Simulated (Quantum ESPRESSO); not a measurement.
# Sr2NiWO6: which magnetic order is lowest, part 2 of 3

Does Sr2NiWO6 prefer parallel or opposed moments?

Quantum ESPRESSO 7.5; PBE with U = 6 eV on Ni d (ortho-atomic projectors); plane waves with GBRV 1.5 PBE potentials, no spin-orbit coupling.

So far, absolute magnetization (μB): step 2 (start 1: ferro +) 2.06.

## (3) Run 2, typed as antiferro q=(0,0,1/2) +−

The cell is doubled to 20 atoms to hold this order. The wavevector q is in fractions of the reciprocal vectors of the crystal's primitive cell, as the cells of these inputs are built from it; moments change sign between cells as cos(2π q·R).

Input file pw.in:

```
&CONTROL
  calculation = 'scf'
  prefix = 'pwscf'
  outdir = './tmp'
  pseudo_dir = './pseudo'
  disk_io = 'nowf'
  tprnfor = .true.
  tstress = .true.
/
&SYSTEM
  ibrav = 0
  celldm(1) = 8
  nat = 20
  ntyp = 5
  ecutwfc = 40
  ecutrho = 280
  nbnd = 111
  occupations = 'smearing'
  smearing = 'fd'
  degauss = 0.00734986
  nspin = 2
  starting_magnetization(1) = 0
  starting_magnetization(2) = 0.1111
  starting_magnetization(3) = -0.1111
  starting_magnetization(4) = 0
  starting_magnetization(5) = 0
/
&ELECTRONS
  conv_thr = 4d-08
  electron_maxstep = 150
  mixing_beta = 0.3
/
ATOMIC_SPECIES
Sr     87.6200 sr_pbe_v1.uspp.F.UPF
Ni1    58.6934 ni_pbe_v1.4.uspp.F.UPF
Ni2    58.6934 ni_pbe_v1.4.uspp.F.UPF
W     183.8400 w_pbe_v1.2.uspp.F.UPF
O      15.9990 o_pbe_v1.2.uspp.F.UPF
CELL_PARAMETERS alat
  -0.6563373154474    0.6563373154474    0.9345994872985
   0.6563373154474   -0.6563373154474    0.9345994872985
   1.3126746308947    1.3126746308947   -1.8691989745970
ATOMIC_POSITIONS crystal
Sr      0.7500000000    0.2500000000    0.2500000000
Sr      0.7500000000    0.2500000000    0.7500000000
Sr      0.2500000000    0.7500000000    0.2500000000
Sr      0.2500000000    0.7500000000    0.7500000000
Ni1     0.0000000000    0.0000000000    0.0000000000
Ni2     0.0000000000    0.0000000000    0.5000000000
W       0.5000000000    0.5000000000    0.0000000000
W       0.5000000000    0.5000000000    0.5000000000
O       0.2270000000    0.2890000000    0.2580000000
O       0.2270000000    0.2890000000    0.7580000000
O       0.2890000000    0.7730000000    0.0310000000
O       0.2890000000    0.7730000000    0.5310000000
O       0.7730000000    0.7110000000    0.2420000000
O       0.7730000000    0.7110000000    0.7420000000
O       0.7110000000    0.2270000000    0.4690000000
O       0.7110000000    0.2270000000    0.9690000000
O       0.2550000000    0.2550000000    0.0000000000
O       0.2550000000    0.2550000000    0.5000000000
O       0.7450000000    0.7450000000    0.0000000000
O       0.7450000000    0.7450000000    0.5000000000
K_POINTS automatic
6 6 3 0 0 0
HUBBARD {ortho-atomic}
U Ni1-3d 6.0000
U Ni2-3d 6.0000
```

Run with:

```console
> OMP_NUM_THREADS=1 mpirun -n 8 pw.x -nk 8 -in pw.in > pw.out
```

Output:

```text
[banner, memory and clock lines left out]
Program PWSCF v.7.5 starts

     Message from routine setup:
     using ibrav=0 with symmetry is DISCOURAGED, use correct ibrav instead

     bravais-lattice index     =            0
     lattice parameter (alat)  =       8.0000  a.u.
     unit-cell volume          =    1649.0722 (a.u.)^3
     number of atoms/cell      =           20
     number of atomic types    =            5
     number of electrons       =       176.00
     number of Kohn-Sham states=          111
     kinetic-energy cutoff     =      40.0000  Ry
     charge density cutoff     =     280.0000  Ry
     scf convergence threshold =      4.0E-08
     mixing beta               =       0.3000
     number of iterations used =            8  plain     mixing
     Exchange-correlation= SLA  PW   PBE  PBE
                           (   1   4   3   4   0   0   0)
     Hubbard projectors: ortho-atomic
     Hubbard parameters of DFT+U (Dudarev formulation) in eV:
     U(Ni1-3d) =  6.0000
     U(Ni2-3d) =  6.0000

     Internal variables: lda_plus_u =T, lda_plus_u_kind = 0

     Internal variables: orbital_resolved =F, hub_pot_fix =F, apply_U = F

     celldm(1)=   8.000000  celldm(2)=   0.000000  celldm(3)=   0.000000
     celldm(4)=   0.000000  celldm(5)=   0.000000  celldm(6)=   0.000000

     crystal axes: (cart. coord. in units of alat)
               a(1) = (  -0.656337   0.656337   0.934599 )
               a(2) = (   0.656337  -0.656337   0.934599 )
               a(3) = (   1.312675   1.312675  -1.869199 )

     reciprocal axes: (cart. coord. in units 2 pi/alat)
               b(1) = (  0.000000  0.761803  0.534989 )
               b(2) = (  0.761803  0.000000  0.534989 )
               b(3) = (  0.380902  0.380902  0.000000 )

     PseudoPot. # 1 for Sr read from file:
     sr_pbe_v1.uspp.F.UPF
     Pseudo is Ultrasoft + core correction, Zval = 10.0

     PseudoPot. # 2 for Ni read from file:
     ni_pbe_v1.4.uspp.F.UPF
     Pseudo is Ultrasoft + core correction, Zval = 18.0

     PseudoPot. # 3 for Ni read from file:
     ni_pbe_v1.4.uspp.F.UPF
     Pseudo is Ultrasoft + core correction, Zval = 18.0

     PseudoPot. # 4 for W  read from file:
     w_pbe_v1.2.uspp.F.UPF
     Pseudo is Ultrasoft + core correction, Zval = 14.0

     PseudoPot. # 5 for O  read from file:
     o_pbe_v1.2.uspp.F.UPF
     Pseudo is Ultrasoft + core correction, Zval =  6.0

     atomic species   valence    mass     pseudopotential
     Sr               10.00    87.62000     Sr( 1.00)
     Ni1              18.00    58.69340     Ni( 1.00)
     Ni2              18.00    58.69340     Ni( 1.00)
     W                14.00   183.84000     W ( 1.00)
     O                 6.00    15.99900     O ( 1.00)

     Starting magnetic structure
     atomic species   magnetization
     Sr              0.000
     Ni1             0.111
     Ni2            -0.111
     W               0.000
     O               0.000

      4 Sym. Ops., with inversion, found

   Cartesian axes

     site n.     atom                  positions (alat units)
         1        Sr     tau(   1) = (  -0.0000000   0.6563373   0.4672997  )
         2        Sr     tau(   2) = (   0.6563373   1.3126746  -0.4672997  )
         3        Sr     tau(   3) = (   0.6563373  -0.0000000   0.4672997  )
         4        Sr     tau(   4) = (   1.3126746   0.6563373  -0.4672997  )
         5        Ni1    tau(   5) = (   0.0000000   0.0000000   0.0000000  )
         6        Ni2    tau(   6) = (   0.6563373   0.6563373  -0.9345995  )
         7        W      tau(   7) = (   0.0000000   0.0000000   0.9345995  )
         8        W      tau(   8) = (   0.6563373   0.6563373   0.0000000  )
         9        O      tau(   9) = (   0.3793630   0.2979771  -0.0000000  )
        10        O      tau(  10) = (   1.0357003   0.9543145  -0.9345995  )
        11        O      tau(  11) = (   0.3583602  -0.2769743   0.9345995  )
        12        O      tau(  12) = (   1.0146975   0.3793630  -0.0000000  )
        13        O      tau(  13) = (   0.2769743   0.3583602   0.9345995  )
        14        O      tau(  14) = (   0.9333117   1.0146975  -0.0000000  )
        15        O      tau(  15) = (   0.2979771   0.9333117  -0.0000000  )
        16        O      tau(  16) = (   0.9543145   1.5896490  -0.9345995  )
        17        O      tau(  17) = (  -0.0000000  -0.0000000   0.4766457  )
        18        O      tau(  18) = (   0.6563373   0.6563373  -0.4579537  )
        19        O      tau(  19) = (   0.0000000   0.0000000   1.3925532  )
        20        O      tau(  20) = (   0.6563373   0.6563373   0.4579537  )

     number of k points=    34  Fermi-Dirac smearing, width (Ry)=  0.0073
                       cart. coord. in units 2pi/alat
        k(    1) = (   0.0000000   0.0000000   0.0000000), wk =   0.0092593
        k(    2) = (   0.1269672   0.1269672   0.0000000), wk =   0.0185185
        k(    3) = (   0.1269672   0.0000000   0.0891648), wk =   0.0370370
        k(    4) = (   0.2539345   0.1269672   0.0891648), wk =   0.0370370
        k(    5) = (   0.2539345   0.0000000   0.1783295), wk =   0.0370370
        [... 29 further k-points ...]

[...]
[... lines left out ...]
     ------------------------ ATOM    6 ------------------------
     Tr[ns(  6)] (up, down, total) =   3.16972  4.93159  8.10131
     Atomic magnetic moment for atom   6 =  -1.76187
     [... lines left out ...]
     Number of occupied Hubbard levels =   16.2026

     negative rho (up, down):  1.892E-01 1.892E-01

     total energy              =   -1672.79464495 Ry
     estimated scf accuracy    <      10.22860094 Ry

     total magnetization       =    -0.00 Bohr mag/cell
     absolute magnetization    =     4.21 Bohr mag/cell

     iteration #  2     ecut=    40.00 Ry     beta= 0.30
     Davidson diagonalization with overlap
     ethr =  5.81E-03,  avg # of iterations =  2.2

     negative rho (up, down):  1.896E-01 1.896E-01

     total energy              =   -1674.40441692 Ry
     estimated scf accuracy    <       0.40472028 Ry

     total magnetization       =     0.00 Bohr mag/cell
     absolute magnetization    =     4.07 Bohr mag/cell

     [... further iterations left out ...]

     iteration # 12     ecut=    40.00 Ry     beta= 0.30
     Davidson diagonalization with overlap
     ethr =  8.21E-11,  avg # of iterations =  3.8

     negative rho (up, down):  1.936E-01 1.936E-01

     total energy              =   -1674.44306145 Ry
     estimated scf accuracy    <       0.00000005 Ry

     total magnetization       =     0.00 Bohr mag/cell
     absolute magnetization    =     4.12 Bohr mag/cell

     iteration # 13     ecut=    40.00 Ry     beta= 0.30
     Davidson diagonalization with overlap
     ethr =  2.58E-11,  avg # of iterations =  1.9

     negative rho (up, down):  1.936E-01 1.936E-01

     Magnetic moment per site  (integrated on atomic sphere of radius R)
     atom   1 (R=0.256)  charge=  7.3692  magn= -0.0000
     atom   2 (R=0.256)  charge=  7.3692  magn= -0.0000
     atom   3 (R=0.256)  charge=  7.3692  magn= -0.0000
     atom   4 (R=0.256)  charge=  7.3692  magn= -0.0000
     atom   5 (R=0.197)  charge= 15.4433  magn=  1.7217
     atom   6 (R=0.197)  charge= 15.4433  magn= -1.7217
     atom   7 (R=0.187)  charge=  8.3355  magn=  0.0072
     atom   8 (R=0.187)  charge=  8.3355  magn= -0.0072
     atom   9 (R=0.187)  charge=  5.3407  magn=  0.0341
     atom  10 (R=0.187)  charge=  5.3407  magn= -0.0341
     atom  11 (R=0.187)  charge=  5.3407  magn=  0.0322
     atom  12 (R=0.187)  charge=  5.3407  magn= -0.0322
     atom  13 (R=0.187)  charge=  5.3407  magn= -0.0341
     atom  14 (R=0.187)  charge=  5.3407  magn=  0.0341
     atom  15 (R=0.187)  charge=  5.3407  magn= -0.0322
     atom  16 (R=0.187)  charge=  5.3407  magn=  0.0322
     atom  17 (R=0.187)  charge=  5.3310  magn=  0.0340
     atom  18 (R=0.187)  charge=  5.3310  magn= -0.0340
     atom  19 (R=0.187)  charge=  5.3310  magn=  0.0340
     atom  20 (R=0.187)  charge=  5.3310  magn= -0.0340

     End of self-consistent calculation

     =================== HUBBARD OCCUPATIONS ===================
     ------------------------ ATOM    5 ------------------------
     Tr[ns(  5)] (up, down, total) =   4.96637  3.21620  8.18257
     Atomic magnetic moment for atom   5 =   1.75017
     [... lines left out ...]
     ------------------------ ATOM    6 ------------------------
     Tr[ns(  6)] (up, down, total) =   3.21620  4.96637  8.18257
     Atomic magnetic moment for atom   6 =  -1.75017
     [... lines left out ...]
     Number of occupied Hubbard levels =   16.3651

     [... lines left out ...]
     the Fermi energy is    11.9798 ev

!    total energy              =   -1674.44306296 Ry
     estimated scf accuracy    <       0.00000003 Ry
     smearing contrib. (-TS)   =      -0.00000009 Ry
     internal energy E=F+TS    =   -1674.44306287 Ry

     The total energy is F=E-TS. E is the sum of the following terms:
     one-electron contribution =    -789.20708958 Ry
     hartree contribution      =     493.99022487 Ry
     xc contribution           =    -315.29742026 Ry
     ewald contribution        =   -1064.06021736 Ry
     Hubbard energy            =       0.13143946 Ry

     total magnetization       =    -0.00 Bohr mag/cell
     absolute magnetization    =     4.12 Bohr mag/cell

     convergence has been achieved in  13 iterations

     negative rho (up, down):  1.936E-01 1.936E-01

     Forces acting on atoms (cartesian axes, Ry/au):

     atom    1 type  1   force =     0.00000102    0.00000079   -0.00000169
     atom    2 type  1   force =    -0.00000102   -0.00000079   -0.00000169
     atom    3 type  1   force =     0.00000102    0.00000079    0.00000169
     atom    4 type  1   force =    -0.00000102   -0.00000079    0.00000169
     atom    5 type  2   force =    -0.00000000   -0.00000000    0.00000000
     atom    6 type  3   force =     0.00000000    0.00000000    0.00000000
     atom    7 type  4   force =     0.00000000    0.00000000   -0.00000000
     atom    8 type  4   force =    -0.00000000   -0.00000000   -0.00000000
     atom    9 type  5   force =     0.00449861   -0.00286558   -0.00000000
     atom   10 type  5   force =     0.00449937   -0.00286515   -0.00000000
     atom   11 type  5   force =     0.00285753    0.00451711    0.00000000
     atom   12 type  5   force =     0.00285868    0.00451675   -0.00000000
     atom   13 type  5   force =    -0.00449937    0.00286515    0.00000000
     atom   14 type  5   force =    -0.00449861    0.00286558    0.00000000
     atom   15 type  5   force =    -0.00285868   -0.00451675    0.00000000
     atom   16 type  5   force =    -0.00285753   -0.00451711   -0.00000000
     atom   17 type  5   force =    -0.00000000   -0.00000000    0.02150770
     atom   18 type  5   force =     0.00000000    0.00000000    0.02150660
     atom   19 type  5   force =     0.00000000    0.00000000   -0.02150770
     atom   20 type  5   force =    -0.00000000   -0.00000000   -0.02150660

     Total force =     0.045589     Total SCF correction =     0.000082

     Computing stress (Cartesian axis) and pressure

     negative rho (up, down):  1.936E-01 1.936E-01
          total   stress  (Ry/bohr**3)                   (kbar)     P=       50.40
   0.00036046  -0.00000030  -0.00000000           53.03       -0.04       -0.00
  -0.00000030   0.00036050  -0.00000000           -0.04       53.03       -0.00
  -0.00000000  -0.00000000   0.00030698           -0.00       -0.00       45.16
```

Wall time 8.1 min (8 MPI ranks of Intel Xeon at 2.70GHz, shared host); peak memory 3.9 GiB.

Spin moment in the atom's sphere by atom:

```
atom  spin moment in the atom's sphere (μB)
 Sr1                                   0.00
 Sr2                                   0.00
 Sr3                                   0.00
 Sr4                                   0.00
 Ni5                                   1.72
 Ni6                                  -1.72
  W7                                   0.01
  W8                                  -0.01
  O9                                   0.03
 O10                                  -0.03
 O11                                   0.03
 O12                                  -0.03
 O13                                  -0.03
 O14                                   0.03
 O15                                  -0.03
 O16                                   0.03
 O17                                   0.03
 O18                                  -0.03
 O19                                   0.03
 O20                                  -0.03
```

Read from the output:

```
smearing term TS       : 1.19e-6 eV
pressure               : 5.040 GPa
magnetization          : 0 μB
absolute magnetization : 4.116 μB
final state            : antiferromagnetic
```

Spin density in the ab plane at fractional z = 0.000, with atoms of Ni and W and O within 0.2 Å of it.

Ten even steps from '0' (0.0 e/Å³) to '9' (5.4 e/Å³), each cell a mean:
```
620000000000006
000000000000000
000000000000000
000000000000000
000000000000000
000000000000000
000000000000000
000000000000000
000000000000000
000000000000000
000000000000000
000000000000000
000000000000000
210000000000002
920000000000006
```
Columns run along a (5.6 Å), rows up along b (5.6 Å). Atoms in or near the plane, at fractional coordinates: Ni at (0.00, 0.00), W at (0.50, 0.50), O at (0.26, 0.26), O at (0.74, 0.74).

Valence density in the ab plane at fractional z = 0.000, with atoms of Ni and W and O within 0.2 Å of it. It is the smooth field of the valence electrons, not physical close to the nuclei.

Ten steps, logarithmic in the rise over the least value, from '_' (-1 e/Å³) to '@' (37 e/Å³), each cell a mean:
```
@@**------::::::::::::----==%%
++----------::::::----------==
------++++==--::----++++==----
::--==****==------==****++----
::--==++++==------==++**++--::
::::----==--==++++======----::
::::::----==**++**++------::::
::::::----==**__++++----::::::
::::--------++****==------::::
::----==++==--====--======--::
::--==****++------==++**++----
----==****==--------++**++----
------====----::::--====------
##==--------::::::::--------**
@@##----::::::::::::::::--++@@
```
Columns run along a (5.6 Å), rows up along b (5.6 Å). Atoms in or near the plane, at fractional coordinates: Ni at (0.00, 0.00), W at (0.50, 0.50), O at (0.26, 0.26), O at (0.74, 0.74).

[end of part 2 of 3]

[Logs and program files are shortened in this print: banners, set-up blocks, solver, clock and traceback lines can be left out without a mark of their own.]

[Logs are printed without paths, hosts, clocks, repeated set-up lines and the standing remarks that a program may print on its own settings, such as how far it seeks lower states.]

[Hosts, paths, dates, database ids (printed as entryN), source tags and the programs' standing remarks are cut or masked in the printed files.]

[Where a cell is said to come from a database of computed structures, the database is the Materials Project.]
